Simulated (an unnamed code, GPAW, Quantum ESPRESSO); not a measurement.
# HfB2: valence-band photoemission, part 7 of 8

Wanted: projected DOS of HfB2, weighted into photoemission and X-ray emission spectra, at several levels of theory.

unnamed code, Quantum ESPRESSO 7.5 and GPAW 26.7.0; DFT, PBE, plane-wave PAW, default files, scalar-relativistic (the session's first sound run).

So far. Step 6 (The same cell in Quantum ESPRESSO): The run ends at a pressure of 1.11 GPa. Step 9 (Quantum ESPRESSO: bands): Of the bands kept, 2 cross the Fermi level on this path.

## 10. The same cell in GPAW

This step: DFT, PBE, PAW datasets of GPAW, plane waves, scalar-relativistic (GPAW 26.7.0).

GPAW, with its own PAW datasets and plane waves, is a further check on the main run's cell.

run.py

```python
import json
import numpy as np
from ase import Atoms
from ase.parallel import paropen
from gpaw import GPAW, PW, FermiDirac, Mixer, MixerDif, setup_paths

atoms = Atoms(['Hf', 'B', 'B'],
              cell=[[3.14, 0.0, 0.0], [-1.57, 2.71932, 0.0], [0.0, 0.0, 3.48]],
              scaled_positions=[[0.0, 0.0, 0.0], [0.666667, 0.333333, 0.5], [0.333333, 0.666667, 0.5]],
              pbc=(True, True, True))
params = dict(mode=PW(500),
              xc='PBE',
              kpts={'size': (12, 12, 10), 'gamma': True},
              occupations=FermiDirac(0.05),
              nbands=-10,
              maxiter=200,
              txt='gs.txt')
atoms.calc = calc = GPAW(**params)
atoms.get_potential_energy()
ef = calc.get_fermi_level()
nk, ns = len(calc.get_ibz_k_points()), calc.get_number_of_spins()
out = dict(free=atoms.get_potential_energy(force_consistent=True), ef=ef, nel=calc.get_number_of_electrons(), cell=atoms.cell[:], frac=atoms.get_scaled_positions(wrap=False),
           eig=[[calc.get_eigenvalues(k, s) for k in range(nk)] for s in range(ns)], forces=atoms.get_forces(apply_constraint=False))
dense = calc.fixed_density(kpts={'size': (18, 18, 16), 'gamma': True}, txt='dos.txt')
out['eig_dense'] = [[dense.get_eigenvalues(k, s) for k in range(len(dense.get_ibz_k_points()))] for s in range(ns)]
dos = dense.dos(shift_fermi_level=False)
e = ef + np.arange(-30, 12, 0.05)
out['e'], out['dos'] = e - ef, dos.raw_dos(e, width=0.1)
kpts = [[0.0, 0.0, 0.0], [0.05, 0.0, 0.0], [0.1, 0.0, 0.0], [0.15, 0.0, 0.0], ..., [0.333333, 0.333333, 0.0]]  # list cut here
bands = calc.fixed_density(kpts=kpts, symmetry='off', txt='bands.txt', convergence={'bands': -2})
out['band_e'] = [[bands.get_eigenvalues(k, s) for k in range(len(kpts))] for s in range(ns)]
with paropen('out.json', 'w') as f:
    json.dump(out, f, default=lambda a: a.tolist())
```

Launch:

```sh
$ OMP_NUM_THREADS=1 mpirun -n 4 gpaw python run.py > run.log
```

Numbers of over 12 decimals in the logs are rounded to 6 here.

Log:

```text
__  _  _
 | _ |_)|_||  |
 |__||  | ||/\| - 26.7.0

units:  Angstrom and eV
cores:  4
OpenMP: True

Versions:

Paths:

Git-hashes:

OMP_NUM_THREADS: 1

Environment variables:
  GPAW_CPUPY:          False
  GPAW_DEBUG:          False
  GPAW_MPI_BACKEND:    cgpaw
  GPAW_MPI_OPTIONS:    None
  GPAW_NO_C_EXTENSION: False
  GPAW_NO_GPU_MPI:     False
  GPAW_TRACE:          False
  GPAW_USE_GPUS:       False

Input parameters:
  mode=PW(ecut=500.0),
  kpts=MonkhorstPack(size=(12, 12, 10), gamma=True),
  maxiter=200,
  nbands=-10,
  occupations=Occupations(name='fermi-dirac', width=0.05, fixmagmom=False),
  xc=XC(name='PBE')

Diagonalizing LCAO Hamiltonian
Converting LCAO to pw mode

         B  B

       Hf

Atoms  # Å, Bohr magnetons
|   | symbol |         x |        y |        z |    initial magnetic moments |
|---|--------|-----------|----------|----------|-----------------------------|
| 0 |     Hf |  0.000000 | 0.000000 | 0.000000 | ( 0.0000,  0.0000,  0.0000) |
| 1 |      B |  1.570002 | 0.906439 | 1.740000 | ( 0.0000,  0.0000,  0.0000) |
| 2 |      B | -0.000002 | 1.812881 | 1.740000 | ( 0.0000,  0.0000,  0.0000) |

Unit cell  # Å
| periodic |         x |        y |        z |  lengths |     angles |
|----------|-----------|----------|----------|----------|------------|
|      yes |  3.140000 | 0.000000 | 0.000000 | 3.140000 |  90.000000 |
|      yes | -1.570000 | 2.719320 | 0.000000 | 3.140000 |  90.000000 |
|      yes |  0.000000 | 0.000000 | 3.480000 | 3.480000 | 119.999998 |

Number of symmetries: 4
Symmetry operations  # r_c * U_cc + t_c -> r_c
|   | kind |            matrix            |
|---|------|------------------------------|
| 0 |  E   |  1, 0, 0,  0, 1, 0,  0, 0, 1 |
| 1 |  σ   |  1, 0, 0,  0, 1, 0,  0, 0,-1 |
| 2 |  C2  | -1, 0, 0,  0,-1, 0,  0, 0, 1 |
| 3 |  i   | -1, 0, 0,  0,-1, 0,  0, 0,-1 |

BZ-sampling:
  Number of BZ points: 1440
  Number of IBZ points: 444

  Monkhorst-Pack size: [12, 12, 10]
  Monkhorst-Pack shift: [0.041667, 0.041667, 0.05]

K-points  # in reciprocal-cell coordinates
|     |                                coordinates |     weight |
|-----|--------------------------------------------|------------|
|   0 | ( -0.00000000,  -0.00000000,   0.00000000) | 0.00069444 |
|   1 | ( -0.00000000,  -0.00000000,   0.10000000) | 0.00138889 |
|   2 | ( -0.00000000,  -0.00000000,   0.20000000) | 0.00138889 |
|   3 | ( -0.00000000,  -0.00000000,   0.30000000) | 0.00138889 |
|   4 | ( -0.00000000,  -0.00000000,   0.40000000) | 0.00138889 |
|   5 | ( -0.00000000,  -0.00000000,   0.50000000) | 0.00069444 |
|   6 | ( -0.00000000,   0.08333333,   0.00000000) | 0.00138889 |
|   7 | ( -0.00000000,   0.08333333,   0.10000000) | 0.00277778 |
|   8 | ( -0.00000000,   0.08333333,   0.20000000) | 0.00277778 |
|   9 | ( -0.00000000,   0.08333333,   0.30000000) | 0.00277778 |
| ... |                                            |            |
| 443 | (  0.50000000,   0.50000000,   0.50000000) | 0.00069444 |

Plane wave coefficients: 770
Cutoff: 500.0 eV

Spin-components: 1 (collinear spins)
Bands:           19
Projectors:      16
Spin-degeneracy: 2
Datatype:        complex128

  Storage: CPU
  Wave functions: 103_796_544 bytes (25_949_136 per core)
  Projectors: 125_648_448 bytes (31_412_112 per core)

Parallelization:
  kpt:    4
  domain: 1
  band:   1

Density:
  Valence electrons: 18.0
  Components: 1
  Grid points: [18 18 18]
  Charge: 0.0  # |e|

Potential:
  Grid points: [18 18 18]

species:
  Hf:
    name:    Hafnium
    Z:       72.0
    valence: 12
    core:    60
    charge:  0.0  # [|e|]
    file:    Hf.PBE.gz
    compensation charges:
      type: gauss
      rc: 0.41  # [Å]
      lmax: 2
    cutoffs:
      filter: 2.36  # [Å]
      core: 4.02  # [Å]
    projectors
    | kind |    occ | energy [eV] | rcut [Å] |
    |------|--------|-------------|----------|
    |   5s |  2.000 |     -66.831 |    1.397 |
    |   6s |  2.000 |      -5.097 |    1.397 |
    |   5p |  6.000 |     -35.599 |    1.307 |
    |   6p |  0.000 |      -1.401 |    1.307 |
    |   5d |  2.000 |      -2.699 |    1.334 |
    |    d |        |      24.513 |    1.334 |

    Using partial waves for Hf as LCAO basis

  B:
    name:    Boron
    Z:       5.0
    valence: 3
    core:    2
    charge:  0.0  # [|e|]
    file:    B.PBE.gz
    compensation charges:
      type: gauss
      rc: 0.20  # [Å]
      lmax: 2
    cutoffs:
      filter: 1.14  # [Å]
      core: 1.38  # [Å]
    projectors
    | kind |    occ | energy [eV] | rcut [Å] |
    |------|--------|-------------|----------|
    |   2s |  2.000 |      -9.443 |    0.635 |
    |   2p |  1.000 |      -3.606 |    0.635 |
    |    s |        |      17.768 |    0.635 |
    |    p |        |      23.605 |    0.635 |
    |    d |        |       0.000 |    0.635 |

    Using partial waves for B as LCAO basis

Reference energy: -411225.094410  # eV

eigensolver:
  PPCG
  Converge bands: occupied
  niter=2

density mixing:
  MSR1-Mixer
  Pratt-step length: 0.05
  Maximum mixing coefficient: 0.75
  Old densities: 10
  SVD Regularization: 0.005
  Good broyden scale: 1.0
  Trust region scale: 1.0
  Backstep threshold: 4.0
  History deletion threshold: 6.0
  Fourier metric: weight=20.0, sigma=0.015

occupation numbers:
  Fermi-Dirac:
    width: 0.0500  # eV

poisson solver:
  ecut: 4000.0  # eV

xc functional:
  name: PBE with 2 nearest neighbor stencil

convergence criteria:
- Maximum [total energy] change in last 3 cyles: 0.0005 eV / valence electron
- Maximum integral of absolute [dens]ity change: 0.0001 electrons / valence electron
- Maximum integral of absolute [eigenst]ate change: 4e-08 eV^2 / valence electron
maximum number of iterations: 200

SCF iterations
|iter     |      energy | eigst |  dens |
|---------|-------------|-------|-------|
|iter:   1|  -25.115694 | -0.02 |       |
|iter:   2|  -24.825001 | -2.47 | -0.98 |
|iter:   3|  -23.916145 | -1.39 | -1.03 |
|iter:   4|  -23.927494 | -3.14 | -1.78 |
|iter:   5|  -23.933543 | -3.95 | -2.10 |
|iter:   6|  -23.933625c| -5.15 | -2.96 |
|iter:   7|  -23.933627c| -6.86 | -3.89 |
|iter:   8|  -23.933627c| -7.91c| -4.36c|

Converged in 8 steps
Energy contributions relative to reference atoms: (reference = -411225.094410)

Energy contributions:
  Kinetic:          26.847667
  Coulomb:         -24.114136
  Zero:             -0.438835
  External:          0.000000
  Xc:              -26.226943
  Entropy:          -0.002760
  Spinorbit:         0.000000
  ----------------------------
  Free energy:     -23.935007
  Extrapolated:    -23.933627

dipole moment: (-5.676881, -9.832647, -12.583150)  # |e|*Ang

Fermi level: 12.809
Eigenvalues  # (at kpt = [-0.000, -0.000, 0.000])
| band index |      eig [eV] | occ [0-2] |
|------------|---------------|-----------|
|          0 |       -48.925 |     2.000 |
|          1 |       -18.004 |     2.000 |
|          2 |       -17.515 |     2.000 |
|          3 |       -17.515 |     2.000 |
|          4 |        -1.070 |     2.000 |
|          5 |         9.670 |     2.000 |
|          6 |         9.764 |     2.000 |
|          7 |         9.764 |     2.000 |
|          8 |         9.880 |     2.000 |
|          9 |        16.680 |     0.000 |
|         10 |        16.680 |     0.000 |
|         11 |        17.310 |     0.000 |
|         12 |        17.310 |     0.000 |
|         13 |        17.677 |     0.000 |
|         14 |        17.677 |     0.000 |
|         15 |        17.714 |     0.000 |
|         16 |        20.454 |     0.000 |
|        ... |               |           |
|         18 |        32.102 |     0.000 |

No gap
No difference between direct/indirect transitions

Forces  # eV/Ang
|        x |        y |       z |
|----------|----------|---------|
|  0.00000 |  0.00000 | 0.00000 |  # Hf   0
| -0.00004 |  0.00002 | 0.00000 |  # B    1
|  0.00004 | -0.00002 | 0.00000 |  # B    2

  Forces:  0.171  #

Max RSS: 411.758  # MiB
```

This step gave:

| Item | Value |
| --- | --- |
| free energy | -23.94 eV |
| Fermi energy | 12.81 eV |
| DOS at the Fermi level | 0.299 states/eV/cell |

Electronic bands along the path, in eV, zero at the Fermi level; # counts the bands kept:

```
    point     #2     #3     #4     #5     #6    #7    #8    #9
        Γ  -3.14  -3.04  -3.04  -2.93   3.87  3.87  4.50  4.50
  halfway  -5.73  -3.72  -3.23  -2.40   1.96  3.16  3.61  3.79
        M  -9.21  -4.27  -3.58  -3.01   1.99  2.58  5.42  5.56
  halfway  -9.02  -5.73  -3.88  -0.90  -0.71  3.24  4.80  5.97
        K  -8.44  -7.88  -2.73  -2.73   1.59  1.59  3.30  9.24
  halfway  -5.95  -4.38  -3.78  -1.46   1.44  1.45  4.27  6.00
        Γ  -3.14  -3.04  -3.04  -2.93   3.87  3.87  4.50  4.50
  halfway  -6.28  -2.44  -2.44   0.00   1.24  1.24  2.80  2.80
        A  -8.49  -1.33  -1.33   0.17   0.17  0.85  0.85  2.08
  halfway  -6.75  -5.23  -3.98  -1.88   2.61  2.70  3.06  4.31
        L  -7.66  -5.11  -4.84  -2.84   3.88  4.01  6.08  7.03
  halfway  -8.14  -5.43  -4.21  -3.03   4.20  5.24  6.35  6.64
        H  -9.28  -5.66  -3.31  -3.31   4.34  5.30  6.77  6.77
  halfway  -6.21  -5.78  -4.52  -2.28   2.85  3.73  3.76  4.42
        A  -8.49  -1.33  -1.33   0.17   0.17  0.85  0.85  2.08
jump to L  -7.66  -5.11  -4.84  -2.84   3.88  4.01  6.08  7.03
  halfway  -9.02  -4.46  -3.46  -3.43   1.24  4.54  5.80  6.63
        M  -9.21  -4.27  -3.58  -3.01   1.99  2.58  5.42  5.56
jump to H  -9.28  -5.66  -3.31  -3.31   4.34  5.30  6.77  6.77
  halfway  -8.88  -6.89  -3.13  -3.13   3.75  3.75  3.95  7.10
        K  -8.44  -7.88  -2.73  -2.73   1.59  1.59  3.30  9.24
```

The DOS has structure finer than the step of the table below, so its rows give means over 1 eV, whole bins alone (the curve runs from -15 to 7.9 eV). Peaks (eV: height): -3.9: 2.65, -3.0: 1.97, 4.3: 1.92, 4.9: 2.00, 6.2: 1.97, 6.8: 2.06, 7.2: 2.02.

DOS against E, zero at the Fermi level; means over each step:

E (eV), DOS (states/eV/cell) and a bar:
```
      -14       0.03 
      -13       0.19 ###
      -12       0.39 ######
      -11       0.69 ###########
      -10       0.62 ##########
       -9       0.35 #####
       -8       0.65 ##########
       -7       0.65 ##########
       -6       0.84 #############
       -5       1.12 ##################
       -4       1.85 ##############################
       -3       1.38 ######################
       -2       0.81 #############
       -1       0.35 #####
        0       0.31 #####
        1       0.79 ############
        2       1.05 #################
        3       1.19 ###################
        4       1.54 #########################
        5       1.69 ###########################
        6       1.74 ############################
        7       1.80 #############################
```

## 11. GPAW with atomic orbitals

This step: DFT, PBE, PAW datasets of GPAW, numerical atomic orbitals (LCAO), scalar-relativistic (GPAW 26.7.0).

An atomic-orbital basis pays off in large cells; this run shows what it costs in accuracy.

Edit run.py of step 10 so:

```diff
@@ -10,3 +10,3 @@
               pbc=(True, True, True))
-params = dict(mode=PW(500),
+params = dict(mode='lcao',
               xc='PBE',
@@ -16,3 +16,5 @@
               maxiter=200,
-              txt='gs.txt')
+              txt='gs.txt',
+              basis='dzp',
+              h=0.2)
 atoms.calc = calc = GPAW(**params)
@@ -29,3 +31,3 @@
 kpts = [[0.0, 0.0, 0.0], [0.05, 0.0, 0.0], [0.1, 0.0, 0.0], [0.15, 0.0, 0.0], ..., [0.333333, 0.333333, 0.0]]  # list cut here
-bands = calc.fixed_density(kpts=kpts, symmetry='off', txt='bands.txt', convergence={'bands': -2})
+bands = calc.fixed_density(kpts=kpts, symmetry='off', txt='bands.txt')
 out['band_e'] = [[bands.get_eigenvalues(k, s) for k in range(len(kpts))] for s in range(ns)]
```

Log:

```text
__  _  _
 | _ |_)|_||  |
 |__||  | ||/\| - 26.7.0

units:  Angstrom and eV
cores:  4
OpenMP: True

Versions:

Paths:

Git-hashes:

OMP_NUM_THREADS: 1

Environment variables:
  GPAW_CPUPY:          False
  GPAW_DEBUG:          False
  GPAW_MPI_BACKEND:    cgpaw
  GPAW_MPI_OPTIONS:    None
  GPAW_NO_C_EXTENSION: False
  GPAW_NO_GPU_MPI:     False
  GPAW_TRACE:          False
  GPAW_USE_GPUS:       False

Input parameters:
  mode=LCAO(),
  basis={'default': 'dzp'},
  h=0.2,
  kpts=MonkhorstPack(size=(12, 12, 10), gamma=True),
  maxiter=200,
  nbands=-10,
  occupations=Occupations(name='fermi-dirac', width=0.05, fixmagmom=False),
  xc=XC(name='PBE')

         B  B

       Hf

Atoms  # Å, Bohr magnetons
|   | symbol |         x |        y |        z |    initial magnetic moments |
|---|--------|-----------|----------|----------|-----------------------------|
| 0 |     Hf |  0.000000 | 0.000000 | 0.000000 | ( 0.0000,  0.0000,  0.0000) |
| 1 |      B |  1.570002 | 0.906439 | 1.740000 | ( 0.0000,  0.0000,  0.0000) |
| 2 |      B | -0.000002 | 1.812881 | 1.740000 | ( 0.0000,  0.0000,  0.0000) |

Unit cell  # Å
| periodic |         x |        y |        z |  lengths |     angles |
|----------|-----------|----------|----------|----------|------------|
|      yes |  3.140000 | 0.000000 | 0.000000 | 3.140000 |  90.000000 |
|      yes | -1.570000 | 2.719320 | 0.000000 | 3.140000 |  90.000000 |
|      yes |  0.000000 | 0.000000 | 3.480000 | 3.480000 | 119.999998 |

Number of symmetries: 4
Symmetry operations  # r_c * U_cc + t_c -> r_c
|   | kind |            matrix            |
|---|------|------------------------------|
| 0 |  E   |  1, 0, 0,  0, 1, 0,  0, 0, 1 |
| 1 |  σ   |  1, 0, 0,  0, 1, 0,  0, 0,-1 |
| 2 |  C2  | -1, 0, 0,  0,-1, 0,  0, 0, 1 |
| 3 |  i   | -1, 0, 0,  0,-1, 0,  0, 0,-1 |

BZ-sampling:
  Number of BZ points: 1440
  Number of IBZ points: 444

  Monkhorst-Pack size: [12, 12, 10]
  Monkhorst-Pack shift: [0.041667, 0.041667, 0.05]

K-points  # in reciprocal-cell coordinates
|     |                                coordinates |     weight |
|-----|--------------------------------------------|------------|
|   0 | ( -0.00000000,  -0.00000000,   0.00000000) | 0.00069444 |
|   1 | ( -0.00000000,  -0.00000000,   0.10000000) | 0.00138889 |
|   2 | ( -0.00000000,  -0.00000000,   0.20000000) | 0.00138889 |
[...]
| ... |                                            |            |
[...]
basis functions: 55
Spin-components: 1 (collinear spins)
Bands:           19
Projectors:      16
Spin-degeneracy: 2
Datatype:        <class 'complex'>

  Storage: CPU
  Wave functions: 7_423_680 bytes (1_855_920 per core)

Parallelization:
  kpt:    4
  domain: 1
  band:   1

Density:
[...]
|------|--------|-------------|----------|
    |   2s |  2.000 |      -9.443 |    0.635 |
    |   2p |  1.000 |      -3.606 |    0.635 |
    |    s |        |      17.768 |    0.635 |
    |    p |        |      23.605 |    0.635 |
    |    d |        |       0.000 |    0.635 |

    LCAO basis set for B:
      Name: dzp
      File: B.dzp.basis.gz
      Number of radial functions: 5
      Number of spherical harmonics: 13
        l=0, rc=6.6719 Bohr: 2s-sz confined orbital
        l=1, rc=8.2188 Bohr: 2p-sz confined orbital
        l=0, rc=3.7500 Bohr: 2s-dz split-valence wave
        l=1, rc=4.6094 Bohr: 2p-dz split-valence wave
        l=2, rc=8.2188 Bohr: d-type Gaussian polarization
      Number of RI-basis functions 0

Reference energy: -411225.094410  # eV

eigensolver:
  <gpaw.new.lcao.eigensolver.LCAOEigensolver object at 0xd20dcdb23c0>
density mixing:
  MSR1-Mixer
  Pratt-step length: 0.05
  Maximum mixing coefficient: 0.75
  Old densities: 10
  SVD Regularization: 0.005
  Good broyden scale: 1.0
  Trust region scale: 1.0
  Backstep threshold: 4.0
  History deletion threshold: 6.0
  Fourier metric: weight=20.0, sigma=0.015

occupation numbers:
  Fermi-Dirac:
    width: 0.0500  # eV

FastPoissonSolver using
    Stencil: 8*3+1=25 point O(h^6) finite-difference Laplacian
    FFT axes: [np.int64(0), np.int64(1), np.int64(2)]
    FST axes: []

xc functional:
  name: PBE with 2 nearest neighbor stencil
interpolation: tri-quintic # 5. degree polynomial

convergence criteria:
- Maximum [total energy] change in last 3 cyles: 0.0005 eV / valence electron
- Maximum integral of absolute [dens]ity change: 0.0001 electrons / valence electron
- Maximum integral of absolute [eigenst]ate change: 4e-08 eV^2 / valence electron
maximum number of iterations: 200

SCF iterations
|iter     |      energy | eigst |  dens |
|---------|-------------|-------|-------|
|iter:   1|  -24.066172 |      c|       |
|iter:   2|  -23.866405 |      c| -1.05 |
|iter:   3|  -23.235212 |      c| -1.10 |
|iter:   4|  -23.241341 |      c| -1.81 |
|iter:   5|  -23.244478 |      c| -2.14 |
|iter:   6|  -23.244495c|      c| -3.09 |
|iter:   7|  -23.244495c|      c| -4.25c|

Converged in 7 steps
Energy contributions relative to reference atoms: (reference = -411225.094410)

Energy contributions:
  Kinetic:          29.364289
  Coulomb:         -26.737648
  Zero:              0.276444
  External:          0.000000
  Xc:              -26.146212
  Entropy:          -0.002736
  Spinorbit:         0.000000
  ----------------------------
  Free energy:     -23.245863
  Extrapolated:    -23.244495

dipole moment: (-5.679461, -9.837116, -12.588869)  # |e|*Ang

Fermi level: 12.861
Eigenvalues  # (at kpt = [-0.000, -0.000, 0.000])
| band index |      eig [eV] | occ [0-2] |
|------------|---------------|-----------|
|          0 |       -48.887 |     2.000 |
|          1 |       -17.962 |     2.000 |
|          2 |       -17.464 |     2.000 |
[...]
|         16 |        20.551 |     0.000 |
|        ... |               |           |
|         18 |        31.438 |     0.000 |

No gap
No difference between direct/indirect transitions
```

The run was cut off at its time limit.

[end of part 7 of 8]

[Logs are printed without paths, hosts, clocks, repeated set-up lines and the standing remarks that a program may print on its own settings, such as how far it seeks lower states.]

[Hosts, paths, dates, database ids (printed as entryN), source tags and the programs' standing remarks are cut or masked in the printed files.]

[Maps of the electrostatic potential energy from the unnamed code leave out the sawtooth potential of an applied field or a dipole correction, so their vacuum need not be flat; work functions include it.]

[Peak lists hold at most the 14 tallest peaks of each spectrum; further lines can be left out.]
